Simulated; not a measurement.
**BP (F-43m): La_B, q = 0**

Wanted: the geometry of La_B at charge 0 in BP (F-43m), and the states that it brings. We take a cell of 54 host atoms with 1 B taken out and 1 La put in.

Calculated with an electronic-structure code; plane-wave PAW DFT, r2SCAN; relaxation and single points of a defect supercell.

**1. The structure**

The cell holds 54 atoms: 26 B, 27 P and 1 La. Cell: a = 9.623 Å, b = 9.623 Å, c = 9.623 Å, α = 60.0°, β = 60.0°, γ = 60.0°. It derives from BP (space group F-43m). Nearest the centre at fractional (0.667, 0.333, 0.667): La47 at 0.00 Å, P22 at 1.96 Å, P40 at 1.96 Å, P24 at 1.96 Å, P28 at 1.96 Å, B41 at 3.21 Å, B35 at 3.21 Å, B29 at 3.21 Å.

Structure file:

```xyz
54
Lattice="0.0000 6.8046 6.8046 6.8046 0.0000 6.8046 6.8046 6.8046 0.0000" Properties=species:S:1:pos:R:3 pbc="T T T"
B     0.0000    0.0000    0.0000
P     3.4023    3.4023    3.4023
B     2.2682    2.2682    0.0000
P     5.6705    5.6705    3.4023
B     4.5364    4.5364    0.0000
P     7.9386    7.9386    3.4023
B     2.2682    0.0000    2.2682
P     5.6705    3.4023    5.6705
B     4.5364    2.2682    2.2682
P     7.9386    5.6705    5.6705
B     6.8046    4.5364    2.2682
P    10.2068    7.9386    5.6705
B     4.5364    0.0000    4.5364
P     7.9386    3.4023    7.9386
B     6.8046    2.2682    4.5364
P    10.2068    5.6705    7.9386
B     9.0727    4.5364    4.5364
P    12.4750    7.9386    7.9386
B     0.0000    2.2682    2.2682
P     3.4023    5.6705    5.6705
B     2.2682    4.5364    2.2682
P     5.6705    7.9386    5.6705
B     4.5364    6.8046    2.2682
P     7.9386   10.2068    5.6705
B     2.2682    2.2682    4.5364
P     5.6705    5.6705    7.9386
B     4.5364    4.5364    4.5364
P     7.9386    7.9386    7.9386
B     6.8046    6.8046    4.5364
P    10.2068   10.2068    7.9386
B     4.5364    2.2682    6.8046
P     7.9386    5.6705   10.2068
B     6.8046    4.5364    6.8046
P    10.2068    7.9386   10.2068
B     9.0727    6.8046    6.8046
P    12.4750   10.2068   10.2068
B     0.0000    4.5364    4.5364
P     3.4023    7.9386    7.9386
B     2.2682    6.8046    4.5364
P     5.6705   10.2068    7.9386
B     4.5364    9.0727    4.5364
P     7.9386   12.4750    7.9386
B     2.2682    4.5364    6.8046
P     5.6705    7.9386   10.2068
B     4.5364    6.8046    6.8046
P     7.9386   10.2068   10.2068
La    6.8046    9.0727    6.8046
P    10.2068   12.4750   10.2068
B     4.5364    4.5364    9.0727
P     7.9386    7.9386   12.4750
B     6.8046    6.8046    9.0727
P    10.2068   10.2068   12.4750
B     9.0727    9.0727    9.0727
P    12.4750   12.4750   12.4750
```

Known beforehand: the electronic dielectric constant, 9.31, and the static one, 9.42, computed on the host (DFPT, PBEsol, on the r2SCAN cell), and a cell off the functional's own equilibrium shifts the ionic part.

The cell's shortest repeat is 9.6 Å.

**2. Relaxing the atoms, r2SCAN**

Each atom starts 0.05 Å or so off its site in a random direction: a symmetric start keeps its symmetry, and would miss off-centre moves and Jahn–Teller distortions. Forces are taken on a 2×2×2 shifted mesh.

Input file q0.relax/input.yaml:

```yaml
crystal:
  lattice:
    - [0.0, 2.26818541, 2.26818541]
    - [2.26818541, 0.0, 2.26818541]
    - [2.26818541, 2.26818541, 0.0]
  atoms:
    - { symbol: B, position: [0.0, 0.0, 0.0] }
    - { symbol: P, position: [0.75, 0.75, 0.75] }
  supercell: [3, 3, 3]
  defects: [{ substitution: { at: 46, symbol: La } }]
basis:
  ecutwfc: 500
  xc_grid: 2
hamiltonian:
  xc: r2scan
  pseudopotentials: { kind: paw, paw: { folder: soft_1 } }
kpoints:
  mp_grid: { grid: [2, 2, 2], shift: [0.5, 0.5, 0.5] }
scf:
  occupations: { method: fixed }
  max_iter: 60
output:
  forces: true
  charged_corrections: { epsilon: 9.31, static_epsilon: 9.42 }
relax:
  f_tol: 0.02
  max_steps: 80
  random_displacement: { amplitude: 0.05, seed: 5020 }
checkpoint:
  write: "../q0.relax.run"
  compress: false
  write_wavefunctions: true
  write_every: 100000
```

On the command line:

```bash
> dft run input.yaml --threads 4 --pin off --max-ram 7536MiB --backend cpu --events-out ev --progress --plain --runs-dir out
```

Numbers of over 12 decimals in the logs are rounded to 6 here.

The log of the run:

```text
[... repeated set-up lines and file paths are left out, and long positions are rounded to six places ...]
Engine: dft, aarch64-unknown-linux-gnu
Pseudopotentials: kind: paw
Pseudopotential: B, paw, valence charge 3, recommended cutoff 500 eV (meta_gga), soft_1/B.paw
Pseudopotential: P, paw, valence charge 5, recommended cutoff 500 eV (meta_gga), soft_1/P.paw
Pseudopotential: La, paw, valence charge 11, recommended cutoff 500 eV (meta_gga), soft_1/La.paw
Functional definition: r2SCAN
  parameter k0 = 0.174
  parameter k1 = 0.065
  parameter a1 = 4.9479
  exchange = r2scan_x(k0 = k0, k1 = k1, a1 = a1)
  correlation = r2scan_c
Crystal: 54 atoms, lattice volume = 630.129 Å³
Basis set: ecut = 500 eV, 16049 PW (Γ), exchange–correlation on 144×144×144 points (8 copies of the dense FFT grid, shifted against one another)
Bands: 166, of which v1, the nominal top of the filled ones, is band 112 counted from 1 (111 counted from 0)
Symmetry: 1 space group operations
k-points: 4 of 8 (time reversal used)
Non-local potential: B, projectors of the file, l = 0: 2, l = 1: 2, l = 2: 1
Non-local potential: P, projectors of the file, l = 0: 2, l = 1: 2, l = 2: 1
Non-local potential: La, projectors of the file, l = 0: 3, l = 1: 2, l = 2: 2, l = 3: 3
PAW form: soft (Blöchl's): semilocal exchange-correlation on the pseudo side does not see the compensation charge
PAW frozen core: B, regenerated for the run's functional (the file was generated under x = pbe(κ = 0.804, μ = 0.219515), c = pbe(β = 0.066725))
PAW frozen core: P, regenerated for the run's functional (the file was generated under x = pbe(κ = 0.804, μ = 0.219515), c = pbe(β = 0.066725))
PAW frozen core: La, regenerated for the run's functional (the file was generated under x = pbe(κ = 0.804, μ = 0.219515), c = pbe(β = 0.066725))
PAW one-centre angular grid: B, 302 points (default); XC on 223 of its mesh's 2233 points in the sphere
PAW one-centre angular grid: P, 302 points (default); XC on 160 Gauss nodes
PAW one-centre angular grid: La, 974 points (default); XC on 160 Gauss nodes
Initial density: superposition of atomic densities (chi_scale 0.1, normalization cell, long waves kept (reshape's long-wave potential 0.09 eV rms))
Initial wavefunctions: pseudopotential atomic-orbital guess
Functional: x = r2scan, c = r2scan; τ floored in thin density (d = 2e-4 eV/Å³)
SCF iter   1: F=—  HF=-30874.106706 eV  |F-HF|=—  |Δ(HF+E_count)|=         —  Δρ=2.99e-1  dr2=1.49e3  dr2_τ=1.70e1  ethr=3.10e-3  ⟨swp⟩=5.0  Hψ=2809  notcnv=0  defer=198
preconditioner: auto → Resta (q_TF=auto, 2.296 Å⁻¹)  ε∞=5.1  [insulator: Δε(μ)=0.018 eV  Ē_g=10.716 eV  n_scr=136 (ndim 8)  ℏωp=21.7 eV  f_vac=0.000  ε∞_Penn≈5.1]
SCF iter   2: F=—  HF=-31003.474743 eV  |F-HF|=—  |Δ(HF+E_count)|=    1.29e2  Δρ=1.77e-1  dr2=6.54e2  dr2_τ=2.64e1  ethr=3.10e-3  ⟨swp⟩=8.0  Hψ=1823  notcnv=0  defer=205
SCF iter   3: F=—  HF=-30882.813635 eV  |F-HF|=—  |Δ(HF+E_count)|=    1.21e2  Δρ=1.18e-1  dr2=1.94e2  dr2_τ=1.78e0  ethr=3.10e-3  ⟨swp⟩=7.2  Hψ=1611  notcnv=0  defer=204
SCF iter   4: F=—  HF=-30830.717885 eV  |F-HF|=—  |Δ(HF+E_count)|=    5.21e1  Δρ=3.26e-2  dr2=8.19e0  dr2_τ=5.48e-1  ethr=3.10e-3  ⟨swp⟩=5.0  Hψ=1679  notcnv=0  defer=205
SCF iter   5: F=—  HF=-30828.435024 eV  |F-HF|=—  |Δ(HF+E_count)|=    2.28e0  Δρ=8.28e-3  dr2=4.50e-1  dr2_τ=4.73e-2  ethr=3.10e-3  ⟨swp⟩=3.0  Hψ=1176  notcnv=0  defer=208
SCF iter   6: F=—  HF=-30828.616193 eV  |F-HF|=—  |Δ(HF+E_count)|=   1.81e-1  Δρ=9.83e-3  dr2=1.09e0  dr2_τ=1.67e-2  ethr=2.01e-4  ⟨swp⟩=4.0  Hψ=1207  notcnv=0  defer=206
SCF iter   7: F=—  HF=-30828.510578 eV  |F-HF|=—  |Δ(HF+E_count)|=   1.06e-1  Δρ=5.57e-3  dr2=4.89e-1  dr2_τ=6.91e-3  ethr=2.01e-4  ⟨swp⟩=3.0  Hψ=958  notcnv=0  defer=208
SCF iter   8: F=—  HF=-30828.432592 eV  |F-HF|=—  |Δ(HF+E_count)|=   7.80e-2  Δρ=1.81e-3  dr2=7.15e-2  dr2_τ=4.33e-4  ethr=2.01e-4  ⟨swp⟩=3.2  Hψ=1057  notcnv=0  defer=208
SCF iter   9: F=—  HF=-30828.422216 eV  |F-HF|=—  |Δ(HF+E_count)|=   1.04e-2  Δρ=8.77e-4  dr2=1.49e-2  dr2_τ=4.97e-5  ethr=3.19e-5  ⟨swp⟩=3.0  Hψ=832  notcnv=0  defer=208
SCF iter  10: F=—  HF=-30828.419573 eV  |F-HF|=—  |Δ(HF+E_count)|=   2.64e-3  Δρ=2.38e-4  dr2=7.40e-4  dr2_τ=3.02e-5  ethr=6.65e-6  ⟨swp⟩=3.8  Hψ=1001  notcnv=0  defer=208
SCF iter  11: F=—  HF=-30828.419238 eV  |F-HF|=—  |Δ(HF+E_count)|=   3.35e-4  Δρ=7.08e-5  dr2=4.65e-5  dr2_τ=1.74e-6  ethr=3.30e-7  ⟨swp⟩=2.2  Hψ=1086  notcnv=0  defer=208
SCF iter  12: F=-30828.419233 eV  HF=-30828.419234 eV  |F-HF|=1.06e-6  |Δ(HF+E_count)|=   3.14e-6  Δρ=1.67e-5  dr2=2.32e-6  dr2_τ=1.02e-7  ethr=4.46e-9  ⟨swp⟩=6.2  Hψ=2493  notcnv=0
SCF 1 converged in 12 iterations: F = -30828.419233 eV  dr2 = 2.32e-6
  greatest PAW one-centre occupation: 0.947 electrons in one spin orbital (limit 2), on the La atom at site 46 (counted from 0), in its partial waves of l = 0
relax step   1: F+E_penalty+E_count = -30828.41923331 eV  Δ(F+E_penalty+E_count) = +0.000e0 eV  max|allowed force component| = 1.500e1 eV/Å  Δτ_max = 0.0000 Å  (12 SCF iters, dr2 threshold 1.00e-5 eV, accepted)
[... the SCF cycles and remarks between the steps are left out from here to the last step ...]
relax step   2: F+E_penalty+E_count = -30840.93075615 eV  Δ(F+E_penalty+E_count) = -1.251e1 eV  max|allowed force component| = 8.074e0 eV/Å  Δτ_max = 0.1949 Å  (6 SCF iters, dr2 threshold 1.00e-4 eV, accepted)
relax step   3: F+E_penalty+E_count = -30848.03830421 eV  Δ(F+E_penalty+E_count) = -7.108e0 eV  max|allowed force component| = 3.644e0 eV/Å  Δτ_max = 0.1949 Å  (5 SCF iters, dr2 threshold 1.00e-4 eV, accepted)
relax step   4: F+E_penalty+E_count = -30850.70234029 eV  Δ(F+E_penalty+E_count) = -2.664e0 eV  max|allowed force component| = 1.481e0 eV/Å  Δτ_max = 0.1916 Å  (5 SCF iters, dr2 threshold 1.00e-4 eV, accepted)
relax step   5: F+E_penalty+E_count = -30851.23114560 eV  Δ(F+E_penalty+E_count) = -5.288e-1 eV  max|allowed force component| = 6.138e-1 eV/Å  Δτ_max = 0.1763 Å  (5 SCF iters, dr2 threshold 1.00e-4 eV, accepted)
relax step   6: F+E_penalty+E_count = -30851.36247857 eV  Δ(F+E_penalty+E_count) = -1.313e-1 eV  max|allowed force component| = 3.644e-1 eV/Å  Δτ_max = 0.1406 Å  (5 SCF iters, dr2 threshold 6.22e-5 eV, accepted)
relax step   7: F+E_penalty+E_count = -30851.52378347 eV  Δ(F+E_penalty+E_count) = -1.613e-1 eV  max|allowed force component| = 3.735e-1 eV/Å  Δτ_max = 0.1733 Å  (6 SCF iters, dr2 threshold 2.28e-5 eV, accepted)
relax step   8: F+E_penalty+E_count = -30851.71772718 eV  Δ(F+E_penalty+E_count) = -1.939e-1 eV  max|allowed force component| = 4.231e-1 eV/Å  Δτ_max = 0.1951 Å  (5 SCF iters, dr2 threshold 4.92e-5 eV, accepted)
relax step   9: F+E_penalty+E_count = -30851.86004066 eV  Δ(F+E_penalty+E_count) = -1.423e-1 eV  max|allowed force component| = 2.269e-1 eV/Å  Δτ_max = 0.2000 Å  (5 SCF iters, dr2 threshold 1.00e-4 eV, accepted)
relax step  10: F+E_penalty+E_count = -30851.86687945 eV  Δ(F+E_penalty+E_count) = -6.839e-3 eV  max|allowed force component| = 1.533e-1 eV/Å  Δτ_max = 0.0501 Å  (4 SCF iters, dr2 threshold 1.48e-5 eV, accepted)
relax step  11: F+E_penalty+E_count = -30851.87240817 eV  Δ(F+E_penalty+E_count) = -5.529e-3 eV  max|allowed force component| = 4.357e-2 eV/Å  Δτ_max = 0.0642 Å  (5 SCF iters, dr2 threshold 6.76e-6 eV, accepted)
SCF iter   1: F=—  HF=-30851.871652 eV  |F-HF|=—  |Δ(HF+E_count)|=         —  Δρ=5.91e-4  dr2=2.54e-3  dr2_τ=1.20e-3  ethr=1.49e-5  ⟨swp⟩=6.0  Hψ=1359  notcnv=0  defer=208
SCF iter   2: F=—  HF=-30851.873064 eV  |F-HF|=—  |Δ(HF+E_count)|=   1.41e-3  Δρ=3.19e-4  dr2=5.12e-4  dr2_τ=9.78e-6  ethr=1.14e-6  ⟨swp⟩=2.0  Hψ=1152  notcnv=0  defer=208
SCF iter   3: F=—  HF=-30851.873027 eV  |F-HF|=—  |Δ(HF+E_count)|=   3.70e-5  Δρ=5.86e-5  dr2=1.95e-5  dr2_τ=8.44e-7  ethr=2.29e-7  ⟨swp⟩=2.0  Hψ=926  notcnv=0  defer=208
SCF iter   4: F=—  HF=-30851.872822 eV  |F-HF|=—  |Δ(HF+E_count)|=   2.06e-4  Δρ=1.31e-5  dr2=1.32e-6  dr2_τ=6.56e-8  ethr=8.69e-9  ⟨swp⟩=2.8  Hψ=933  notcnv=0  defer=208
SCF iter   5: F=—  HF=-30851.872822 eV  |F-HF|=—  |Δ(HF+E_count)|=   3.32e-7  Δρ=4.24e-6  dr2=2.08e-7  dr2_τ=1.07e-8  ethr=5.88e-10  ⟨swp⟩=3.0  Hψ=946  notcnv=0  defer=208
SCF iter   6: F=-30851.872822 eV  HF=-30851.872822 eV  |F-HF|=1.89e-9  |Δ(HF+E_count)|=   1.05e-8  Δρ=9.54e-7  dr2=4.61e-9  dr2_τ=2.98e-10  ethr=4.46e-11  ⟨swp⟩=6.0  Hψ=2060  notcnv=0
SCF 12 converged in 6 iterations: F = -30851.872822 eV  dr2 = 4.61e-9
relax step  12: F+E_penalty+E_count = -30851.87282204 eV  Δ(F+E_penalty+E_count) = -4.139e-4 eV  max|allowed force component| = 1.979e-2 eV/Å  Δτ_max = 0.0142 Å  (6 SCF iters, accepted)
NSCF: frozen V_eff on 4 k-points
the band table was solved once a step of the walk had ended and its energy, with any forces and stress, was formed, with the checks that follow a solve (3924 applications of the Hamiltonian). They found nothing against the state; [...]
iter 1 solved again at ethr=2.06e-12 eV; its pass at ethr=3.10e-3 eV (dr2=4.61e-9 eV) is discarded
SCF iter   1: F=—  HF=-30851.872822 eV  |F-HF|=—  |Δ(HF+E_count)|=         —  Δρ=9.54e-7  dr2=4.62e-9  dr2_τ=2.99e-10  ethr=2.06e-12  ⟨swp⟩=2.2  Hψ=2268  notcnv=0
SCF iter   2: F=-30851.872822 eV  HF=-30851.872822 eV  |F-HF|=1.09e-9  |Δ(HF+E_count)|=   1.79e-9  Δρ=5.80e-7  dr2=1.50e-9  dr2_τ=5.47e-11  ethr=2.06e-12  ⟨swp⟩=3.0  Hψ=1153  notcnv=0
SCF 13 converged in 2 iterations: F = -30851.872822 eV  dr2 = 1.50e-9
NSCF: frozen V_eff on 4 k-points
the band table was solved once a step of the walk had ended and its energy, with any forces and stress, was formed, with the checks that follow a solve (2491 applications of the Hamiltonian). They found nothing against the state; [...]
SCF converged after 2 iterations
Free energy (F): -30851.872822 eV
Harris-Foulkes:  -30851.872822 eV  (|F-HF|=1.09e-9)
Internal energy: -30851.872822 eV  (E = F + TS)
E sigma→0 (E₀):  -30851.872822 eV
Fermi energy:    10.542810 eV
--- Per-component energies (eV) ---
  E_band       = 573.854730
  E_kinetic    = 3441.763472
  E_local      = -1859.940562  (includes V_loc(G=0)·N_el)
  E_nonlocal   = 1131.761420
  E_hartree    = 574.415894
  E_xc         = -2859.433615
  E_vxc        = -3081.967685  (∫ρ·V_xc dr)
  E_paw        = -22792.770244  (= ΣΔE_a)
  E_vpaw       = -347.459767  (= ΣTr[D̂ρ^β])
  E_aug_tail   = 0.000007  (compensation charges beyond the density's cutoff)
  E_vtau       = 140.866024  (kinetic-family band-sum trace: ∫τ·v_τ [+ j·A + Jᵃ·Aᵃ] dr)
  E_ewald      = -8484.805179
  E_core_change = -2.864015  (= ΣΔE_core)
  E_smearing   = -0.000000  (= −TS)
  E_closure    = -0.000000  (closes the sum)
  Σ components = -30851.872822   (vs F -30851.872822, Δ=0.00e0)
--- Forces (eV/Å), atoms counted from 1 ---
  atom   1  B     -0.00183496    -0.00064688     0.00096515
  atom   2  P      0.00673553     0.00019987    -0.00470255
  [... 19 atoms left out ...]
  atom  22  P      0.01912093     0.00584262    -0.00515179
  [... 1 atom left out ...]
  atom  24  P     -0.00510523    -0.01588562    -0.00190568
  atom  25  B     -0.01408073    -0.00360201    -0.00517343
  [... 2 atoms left out ...]
  atom  28  P      0.00417831    -0.00290213    -0.00527430
  atom  29  B      0.00411583     0.01390257    -0.00477615
  [... 5 atoms left out ...]
  atom  35  B      0.00183731     0.00162639    -0.00567103
  [... 4 atoms left out ...]
  atom  40  P     -0.00775447    -0.00142365    -0.00295424
  atom  41  B      0.01029473     0.00096601    -0.00818666
  [... 3 atoms left out ...]
  atom  45  B     -0.00125813    -0.00283632     0.00365930
  [... 1 atom left out ...]
  atom  47  La     0.00614832     0.00353373     0.00404192
  [... 7 atoms left out ...]
  max |Σ_I F_I| component: 5.34e-3 eV/Å
--- Band table (eV) ---
  k-point 0: bands = ["-22.5511", "-7.3494", "-6.9383", "-6.6723", [... 158 left out ...] "15.2976", "15.4731", "15.5770", "15.6384"]
  k-point 1: bands = ["-22.5511", "-7.3515", "-6.9649", "-6.6799", [... 158 left out ...] "15.5944", "15.6860", "15.7869", "15.8501"]
  [... further k-points left out ...]
--- Relaxed structure (12 steps of the walk, 12 accepted, 0 SCFs on fresh bases) ---
  F+E_penalty+E_count = -30851.87282204 eV   max|allowed force component| = 1.979e-2 eV/Å
  atoms:
    - { symbol: B, position: [0.000377, 0.004522, -0.001238] }
    - { symbol: P, position: [0.247531, 0.255560, 0.249347] }
    [... 19 atoms left out ...]
    - { symbol: P, position: [0.547518, 0.216492, 0.535061] }
    [... 1 atom left out ...]
    - { symbol: P, position: [0.548735, 0.217680, 1.032886] }
    - { symbol: B, position: [0.326990, 0.338716, 0.003370] }
    [... 2 atoms left out ...]
    - { symbol: P, position: [0.579345, 0.599966, 0.577915] }
    - { symbol: B, position: [0.326889, 0.338346, 0.665637] }
    [... 5 atoms left out ...]
    - { symbol: B, position: [0.332749, 0.673277, 0.664365] }
    [... 4 atoms left out ...]
    - { symbol: P, position: [0.948270, 0.253379, 0.567084] }
    - { symbol: B, position: [0.666638, -0.008829, 0.665619] }
    [... 3 atoms left out ...]
    - { symbol: B, position: [0.673677, 0.340898, 0.323354] }
    [... 1 atom left out ...]
    - { symbol: La, position: [0.633701, 0.260918, 0.718817] }
    [... 7 atoms left out ...]
```

Elapsed: 8.8 min, on 4 threads of Arm Neoverse N1, shared host; peak memory 3.1 GiB.

Relaxation path:

| step | energy less that of the first step (eV) | largest force component (eV/Å) |
| --- | --- | --- |
| 1 | 0.0000 | 14.9985 |
| 2 | -12.5115 | 8.0745 |
| 3 | -19.6191 | 3.6444 |
| 4 | -22.2831 | 1.4807 |
| 5 | -22.8119 | 0.6138 |
| 6 | -22.9432 | 0.3644 |
| 7 | -23.1046 | 0.3735 |
| 8 | -23.2985 | 0.4231 |
| 9 | -23.4408 | 0.2269 |
| 10 | -23.4476 | 0.1533 |
| 11 | -23.4532 | 0.0436 |
| 12 | -23.4536 | 0.0198 |

The atoms that moved most (Å, from the sites as typed, ahead of the random displacement, the mean shift of all atoms taken out):

| atom | dx | dy | dz | length |
| --- | --- | --- | --- | --- |
| P22 | -0.566 | -0.571 | -0.471 | 0.932 |
| P24 | 0.561 | 0.557 | -0.455 | 0.912 |
| La47 | -0.147 | 0.132 | -0.717 | 0.744 |
| P40 | -0.097 | 0.106 | 0.238 | 0.278 |
| P28 | 0.067 | -0.063 | 0.086 | 0.126 |
| B43 | 0.022 | 0.029 | 0.110 | 0.115 |
| B45 | -0.026 | -0.019 | 0.099 | 0.104 |
| B41 | -0.077 | -0.006 | -0.060 | 0.098 |

The largest force component ends at 0.0198 eV/Å, within the tolerance of 0.02 eV/Å. The energy fell by 23.45 eV, counted from the randomly displaced start.

Neighbours of La47 at the end:

| atom | distance (Å) |
| --- | --- |
| P22 | 2.564 |
| P24 | 2.567 |
| P40 | 2.601 |
| P28 | 2.708 |
| B41 | 2.728 |
| B37 | 2.738 |
| B29 | 2.909 |
| B25 | 2.920 |

Among the atoms that came to bonding distance: P24–P20 2.47 Å (from 3.21); P22–P20 2.46 Å (from 3.21).

(Part 1 of 2 ends here.)

[Logs are printed without paths, hosts, clocks, repeated set-up lines and the standing remarks that a program may print on its own settings, such as how far it seeks lower states.]

[Hosts, paths, dates, database ids (printed as entryN), source tags and the programs' standing remarks are cut or masked in the printed files.]

[A defect's name tells the site on which it was built; relaxed atoms can leave that site.]

[For some hosts the program warned that the k-mesh of the response run may be too coarse for force constants and the static dielectric constant; such warnings are not shown here.]
